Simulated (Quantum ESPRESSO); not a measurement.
**Grüneisen parameters and expansion of LiCl (Fm-3m)**

Which modes of LiCl drive its thermal expansion?

Experimental results on record:
- volume expansion coefficient 131.4 1e-6/K and heat capacity C_P per formula unit 48.1 J/mol/K near room temperature (given in “High-Throughput Prediction of Finite-Temperature Properties using the Quasi-Harmonic Approximation”, 2016, arXiv:1603.06924)
- volume expansion coefficient 131.1 1e-6/K near room temperature (given in “Descriptors for thermal expansion in solids”, 2017, arXiv:1701.03966)

Main program and level: Quantum ESPRESSO 7.5; DFT LDA, scalar-relativistic, plane waves, GBRV ultrasoft pseudopotentials.

The database entry behind the starting cell differs from later determinations by our own check (0.1 to 0.3 % short, probably kX units), so it need not match the best structure at ambient conditions.

**1. The starting structure**

It takes space group Fm-3m (No. 225, cubic). The conventional cell has a = 5.130 Å, b = 5.130 Å, c = 5.130 Å, α = 90.00°, β = 90.00°, γ = 90.00°. Nearest to Li lie 6 Cl at 2.56 Å. Cl has 6 Li at 2.56 Å nearest. Farther neighbours and most contacts between anions are not listed.

Structure file:

```cif
data_structure
_symmetry_space_group_name_H-M 'Fm-3m'
_symmetry_Int_Tables_number 225
_cell_length_a 5.1295
_cell_length_b 5.1295
_cell_length_c 5.1295
_cell_angle_alpha 90.000
_cell_angle_beta 90.000
_cell_angle_gamma 90.000
_cell_volume 134.97
loop_
_atom_site_label
_atom_site_type_symbol
_atom_site_symmetry_multiplicity
_atom_site_Wyckoff_symbol
_atom_site_fract_x
_atom_site_fract_y
_atom_site_fract_z
_atom_site_occupancy
Li1 Li 4 a 0.00000 0.00000 0.00000 1
Cl1 Cl 4 b 0.50000 0.00000 0.00000 1
```

**2. A first coarse run**

A cheap single point shows whether the cell is a metal or an insulator and how far it is from rest; that sets the k-mesh and the occupations of what follows.

File probe.in:

```
&CONTROL
  calculation = 'scf'
  prefix      = 'x'
  outdir      = './tmp'
  pseudo_dir  = './pseudo'
  tprnfor     = .true.
  tstress     = .true.
  verbosity   = 'high'
/
&SYSTEM
  ibrav       = 0
  nat         = 2
  ntyp        = 2
  ecutwfc     = 34.0
  ecutrho     = 204.0
  occupations = 'smearing'
  smearing    = 'gaussian'
  degauss     = 0.01
/
&ELECTRONS
  conv_thr         = 1.0d-07
  mixing_beta      = 0.7
  electron_maxstep = 100
/
ATOMIC_SPECIES
 Li      6.9400  Li.upf
 Cl     35.4500  Cl.upf
CELL_PARAMETERS angstrom
     0.000000000    2.564770000    2.564770000
     2.564770000    0.000000000    2.564770000
     2.564770000    2.564770000    0.000000000
ATOMIC_POSITIONS crystal
 Li     0.000000000   0.000000000   0.000000000
 Cl     0.500000000   0.500000000   0.500000000
K_POINTS automatic
 6 6 6 0 0 0
```

Run with:

```
$ OMP_NUM_THREADS=1 mpirun -n 4 pw.x -nk 4 -in probe.in > probe.out
```

Log:

```text
Program PWSCF v.7.5

     This program is part of the open-source Quantum ESPRESSO suite
     for quantum simulation of materials; please cite
         "P. Giannozzi et al., J. Phys.:Condens. Matter 21 395502 (2009);
         "P. Giannozzi et al., J. Phys.:Condens. Matter 29 465901 (2017);
         "P. Giannozzi et al., J. Chem. Phys. 152 154105 (2020);
     in publications or presentations arising from this work. More details at

     Message from routine setup:
     using ibrav=0 with symmetry is DISCOURAGED, use correct ibrav instead

     G-vector sticks info
     --------------------
     sticks:   dense  smooth     PW     G-vecs:    dense   smooth      PW
     Sum         661     439    151                11191     6081    1139

     Using Slab Decomposition

     bravais-lattice index     =            0
     lattice parameter (alat)  =       6.8543  a.u.
     unit-cell volume          =     227.7046 (a.u.)^3
     number of atoms/cell      =            2
     number of atomic types    =            2
     number of electrons       =        10.00
     number of Kohn-Sham states=            9
     kinetic-energy cutoff     =      34.0000  Ry
     charge density cutoff     =     204.0000  Ry
     scf convergence threshold =      1.0E-07
     mixing beta               =       0.7000
     number of iterations used =            8  plain     mixing
     Exchange-correlation=  SLA  PZ   NOGX NOGC
                           (   1   1   0   0   0   0   0)

     celldm(1)=   6.854287  celldm(2)=   0.000000  celldm(3)=   0.000000
     celldm(4)=   0.000000  celldm(5)=   0.000000  celldm(6)=   0.000000

     crystal axes: (cart. coord. in units of alat)
               a(1) = (   0.000000   0.707107   0.707107 )
               a(2) = (   0.707107   0.000000   0.707107 )
               a(3) = (   0.707107   0.707107   0.000000 )

     reciprocal axes: (cart. coord. in units 2 pi/alat)
               b(1) = ( -0.707107  0.707107  0.707107 )
               b(2) = (  0.707107 -0.707107  0.707107 )
               b(3) = (  0.707107  0.707107 -0.707107 )

     PseudoPot. # 1 for Li read from file:
     ./pseudo/Li.upf
     Pseudo is Ultrasoft, Zval =  3.0
     Using radial grid of  751 points,  5 beta functions with:
                l(1) =   0
                l(2) =   0
                l(3) =   0
                l(4) =   1
                l(5) =   1
     Q(r) pseudized with 10 coefficients,  rinner =    1.150   1.150   1.150

     PseudoPot. # 2 for Cl read from file:
     ./pseudo/Cl.upf
     Pseudo is Ultrasoft + core correction, Zval =  7.0
     Using radial grid of  909 points,  6 beta functions with:
                l(1) =   0
                l(2) =   0
                l(3) =   1
                l(4) =   1
                l(5) =   2
                l(6) =   2
     Q(r) pseudized with  8 coefficients,  rinner =    1.300   1.300   1.300
                                                       1.300   1.300

     atomic species   valence    mass     pseudopotential
     Li                3.00     6.94000     Li( 1.00)
     Cl                7.00    35.45000     Cl( 1.00)

     48 Sym. Ops., with inversion, found

                                    s                        frac. trans.

      isym =  1     identity

 cryst.   s( 1) = (     1          0          0      )
                  (     0          1          0      )
                  (     0          0          1      )

 cart.    s( 1) = (  1.0000000 -0.0000000  0.0000000 )
                  ( -0.0000000  1.0000000  0.0000000 )
                  ( -0.0000000  0.0000000  1.0000000 )

      isym =  2     180 deg rotation - cart. axis [0,0,1]

 cryst.   s( 2) = (     0          1         -1      )
                  (     1          0         -1      )
                  (     0          0         -1      )

 cart.    s( 2) = ( -1.0000000  0.0000000  0.0000000 )
                  (  0.0000000 -1.0000000  0.0000000 )
                  (  0.0000000 -0.0000000  1.0000000 )

      isym =  3     180 deg rotation - cart. axis [0,1,0]

 cryst.   s( 3) = (     0         -1          1      )
                  (     0         -1          0      )
                  (     1         -1          0      )

 cart.    s( 3) = ( -1.0000000 -0.0000000 -0.0000000 )
                  (  0.0000000  1.0000000 -0.0000000 )
                  (  0.0000000  0.0000000 -1.0000000 )

      isym =  4     180 deg rotation - cart. axis [1,0,0]

 cryst.   s( 4) = (    -1          0          0      )
                  (    -1          0          1      )
                  (    -1          1          0      )

 cart.    s( 4) = (  1.0000000  0.0000000 -0.0000000 )
                  ( -0.0000000 -1.0000000 -0.0000000 )
                  ( -0.0000000 -0.0000000 -1.0000000 )

      isym =  5     180 deg rotation - cart. axis [1,1,0]

 cryst.   s( 5) = (    -1          0          1      )
[...]
cart.    s( 5) = ( -0.0000000  1.0000000 -0.0000000 )
[...]
isym =  6     180 deg rotation - cart. axis [1,-1,0]

 cryst.   s( 6) = (     0         -1          0      )
[...]
cart.    s( 6) = (  0.0000000 -1.0000000 -0.0000000 )
[...]
isym =  7      90 deg rotation - cart. axis [0,0,-1]

 cryst.   s( 7) = (     0          1          0      )
[...]
cart.    s( 7) = (  0.0000000  1.0000000  0.0000000 )
[...]
isym =  8      90 deg rotation - cart. axis [0,0,1]

 cryst.   s( 8) = (     1          0         -1      )
[...]
cart.    s( 8) = ( -0.0000000 -1.0000000  0.0000000 )
[...]
isym =  9     180 deg rotation - cart. axis [1,0,1]

 cryst.   s( 9) = (    -1          1          0      )
[...]
cart.    s( 9) = (  0.0000000  0.0000000  1.0000000 )
[...]
isym = 10     180 deg rotation - cart. axis [-1,0,1]

 cryst.   s(10) = (     0          0         -1      )
[...]
cart.    s(10) = ( -0.0000000  0.0000000 -1.0000000 )
[...]
isym = 11      90 deg rotation - cart. axis [0,1,0]

 cryst.   s(11) = (     0          0          1      )
[...]
cart.    s(11) = ( -0.0000000 -0.0000000  1.0000000 )
[...]
isym = 12      90 deg rotation - cart. axis [0,-1,0]

 cryst.   s(12) = (     1         -1          0      )
[...]
cart.    s(12) = (  0.0000000 -0.0000000 -1.0000000 )
[...]
isym = 13     180 deg rotation - cart. axis [0,1,1]

[...]
0.0000

          k = 0.2357 0.2357-0.2357 (   769 PWs)   bands (ev):

   -40.9616 -11.4624  -0.8329   1.2580   1.2580   8.1578  11.1424  11.1424
    12.8552

     occupation numbers
     1.0000   1.0000   1.0000   1.0000   1.0000   0.0000   0.0000   0.0000
     0.0000

          k =-0.3536-0.3536 0.3536 (   778 PWs)   bands (ev):

   -40.9609 -11.3023  -1.4381   1.1986   1.1986   7.8493  10.6033  10.6033
    14.1180

     occupation numbers
     1.0000   1.0000   1.0000   1.0000   1.0000   0.0000   0.0000   0.0000
     0.0000

          k = 0.2357 0.0000-0.0000 (   769 PWs)   bands (ev):

   -40.9629 -11.7060   0.6386   1.1405   1.1405   8.6596  11.5675  11.8166
    13.2209

     occupation numbers
     1.0000   1.0000   1.0000   1.0000   1.0000   0.0000   0.0000   0.0000
     0.0000

          k = 0.3536 0.1179-0.1179 (   761 PWs)   bands (ev):

   -40.9615 -11.4588  -0.4602   0.8970   0.9296   9.3043  10.7259  11.3121
    12.5345

     occupation numbers
     1.0000   1.0000   1.0000   1.0000   1.0000   0.0000   0.0000   0.0000
     0.0000

          k =-0.2357-0.4714 0.4714 (   763 PWs)   bands (ev):

   -40.9605 -11.2422  -1.2290   0.5292   0.9485   8.8507  10.4801  11.4436
    13.0106

     occupation numbers
     1.0000   1.0000   1.0000   1.0000   1.0000   0.0000   0.0000   0.0000
     0.0000

          k =-0.1179-0.3536 0.3536 (   767 PWs)   bands (ev):

   -40.9608 -11.2995  -1.0084   0.3776   1.1785   8.8856  10.9483  11.1018
    12.7300

     occupation numbers
     1.0000   1.0000   1.0000   1.0000   1.0000   0.0000   0.0000   0.0000
     0.0000

          k = 0.0000-0.2357 0.2357 (   767 PWs)   bands (ev):

[...]
occupation numbers
[...]
k = 0.4714 0.0000-0.0000 (   769 PWs)   bands (ev):

[...]
occupation numbers
[...]
k =-0.1179-0.5893 0.5893 (   759 PWs)   bands (ev):

[...]
occupation numbers
[...]
k =-0.0000-0.4714 0.4714 (   752 PWs)   bands (ev):

[...]
occupation numbers
[...]
k =-0.7071 0.0000 0.0000 (   740 PWs)   bands (ev):

   -40.9596 -11.0467  -1.5357   0.3197   0.3197   9.0382   9.4084  13.5492
    15.1877

     occupation numbers
     1.0000   1.0000   1.0000   1.0000   1.0000   0.0000   0.0000   0.0000
     0.0000

          k =-0.2357-0.4714 0.7071 (   763 PWs)   bands (ev):

   -40.9605 -11.2386  -0.8504   0.0460   0.8132  10.1455  10.4982  10.8111
    12.9642

     occupation numbers
     1.0000   1.0000   1.0000   1.0000   1.0000   0.0000   0.0000   0.0000
     0.0000

          k =-0.1179-0.3536 0.5893 (   748 PWs)   bands (ev):

   -40.9599 -11.1206  -0.9861  -0.3396   0.6487  10.0238  10.4978  12.0544
    12.2940

     occupation numbers
     1.0000   1.0000   1.0000   1.0000   1.0000   0.0000   0.0000   0.0000
     0.0000

          k =-0.7071 0.2357 0.0000 (   750 PWs)   bands (ev):

   -40.9597 -11.0540  -1.1609  -0.2566   0.3549   9.8855  10.5342  12.4402
    12.5545

     occupation numbers
     1.0000   1.0000   1.0000   1.0000   1.0000   0.0000   0.0000   0.0000
     0.0000

     the Fermi energy is     2.1250 ev

!    total energy              =     -47.85726181 Ry
     estimated scf accuracy    <       0.00000004 Ry
     smearing contrib. (-TS)   =      -0.00000000 Ry
     internal energy E=F+TS    =     -47.85726181 Ry

     The total energy is F=E-TS. E is the sum of the following terms:
     one-electron contribution =     -10.58262209 Ry
     hartree contribution      =       7.55723134 Ry
     xc contribution           =     -12.67700754 Ry
     ewald contribution        =     -32.15486352 Ry

     convergence has been achieved in   5 iterations

     negative rho (up, down):  1.306E-02 0.000E+00

     Forces acting on atoms (cartesian axes, Ry/au):

     atom    1 type  1   force =     0.00000000   -0.00000000    0.00000000
     atom    2 type  2   force =    -0.00000000    0.00000000   -0.00000000
     The non-local contrib.  to forces
     atom    1 type  1   force =     0.00000000   -0.00000000    0.00000000
     atom    2 type  2   force =     0.00000000    0.00000000    0.00000000
     The ionic contribution  to forces
     atom    1 type  1   force =     0.00000000    0.00000000    0.00000000
     atom    2 type  2   force =     0.00000000   -0.00000000    0.00000000
     The local contribution  to forces
     atom    1 type  1   force =     0.00000000    0.00000000   -0.00000000
     atom    2 type  2   force =    -0.00000000   -0.00000000   -0.00000000
     The core correction contribution to forces
     atom    1 type  1   force =     0.00000000    0.00000000    0.00000000
     atom    2 type  2   force =    -0.00000000    0.00000000   -0.00000000
     The Hubbard contrib.    to forces
     atom    1 type  1   force =     0.00000000    0.00000000    0.00000000
     atom    2 type  2   force =     0.00000000    0.00000000    0.00000000
     The SCF correction term to forces
     atom    1 type  1   force =     0.00000000    0.00000000   -0.00000000
     atom    2 type  2   force =     0.00000000    0.00000000   -0.00000000

     Total force =     0.000000     Total SCF correction =     0.000000

     Computing stress (Cartesian axis) and pressure

     negative rho (up, down):  1.306E-02 0.000E+00
          total   stress  (Ry/bohr**3)                   (kbar)     P=      -34.35
  -0.00023352   0.00000000   0.00000000          -34.35        0.00        0.00
   0.00000000  -0.00023352  -0.00000000            0.00      -34.35       -0.00
   0.00000000  -0.00000000  -0.00023352            0.00       -0.00      -34.35

     kinetic stress (kbar)   6258.99      0.00     -0.00
                                0.00   6258.99      0.00
                               -0.00     -0.00   6258.99

     local   stress (kbar)  -2881.62      0.00      0.00
                                0.00  -2881.62      0.00
                                0.00      0.00  -2881.62

     nonloc. stress (kbar)   4023.87     -0.00      0.00
                               -0.00   4023.87      0.00
                                0.00      0.00   4023.87

     hartree stress (kbar)   1627.41     -0.00     -0.00
                               -0.00   1627.41     -0.00
                               -0.00     -0.00   1627.41

     exc-cor stress (kbar)    339.37      0.00      0.00
                                0.00    339.37      0.00
                                0.00      0.00    339.37

     corecor stress (kbar)  -2477.99      0.00      0.00
                                0.00  -2477.99      0.00
                                0.00      0.00  -2477.99

     ewald   stress (kbar)  -6924.38      0.00      0.00
                                0.00  -6924.38      0.00
                                0.00      0.00  -6924.38

     hubbard stress (kbar)      0.00      0.00      0.00
                                0.00      0.00      0.00
                                0.00      0.00      0.00

     DFT-D   stress (kbar)      0.00      0.00      0.00
[...]
XDM     stress (kbar)      0.00      0.00      0.00
[...]
dft-nl  stress (kbar)      0.00      0.00      0.00
                                0.00      0.00      0.00
                                0.00      0.00      0.00

     TS-vdW  stress (kbar)      0.00      0.00      0.00
                                0.00      0.00      0.00
                                0.00      0.00      0.00

     MDB     stress (kbar)      0.00      0.00      0.00
                                0.00      0.00      0.00
                                0.00      0.00      0.00

     3D-RISM stress (kbar)      0.00      0.00      0.00
                                0.00      0.00      0.00
                                0.00      0.00      0.00

     Writing all to output data dir ./tmp/x.save/ :
     XML data file, charge density, pseudopotentials, collected wavefunctions

   JOB DONE.
```

It took 1.8 s on 4 MPI ranks of Intel Xeon Platinum 8488C (Sapphire Rapids), shared host; 6.3 s of CPU time.

A gap read on the k-mesh alone can miss the band edges.

Numbers from this step:

* volume per atom: 16.87 Å³
* pressure: -3.435 GPa
* gap on the k-mesh: 5.985 eV

The start is under -3.4 GPa at this level and looks like an insulator or semiconductor on this mesh.

(Continued in part 2 of 8.)

[Logs are printed without paths, hosts, clocks, repeated set-up lines and the standing remarks that a program may print on its own settings, such as how far it seeks lower states.]

[Hosts, paths, dates, database ids (printed as entryN), source tags and the programs' standing remarks are cut or masked in the printed files.]

[A step with changed settings may run another functional than the one named; its input shows which.]

[Of the runs on displaced cells, only some may be shown.]
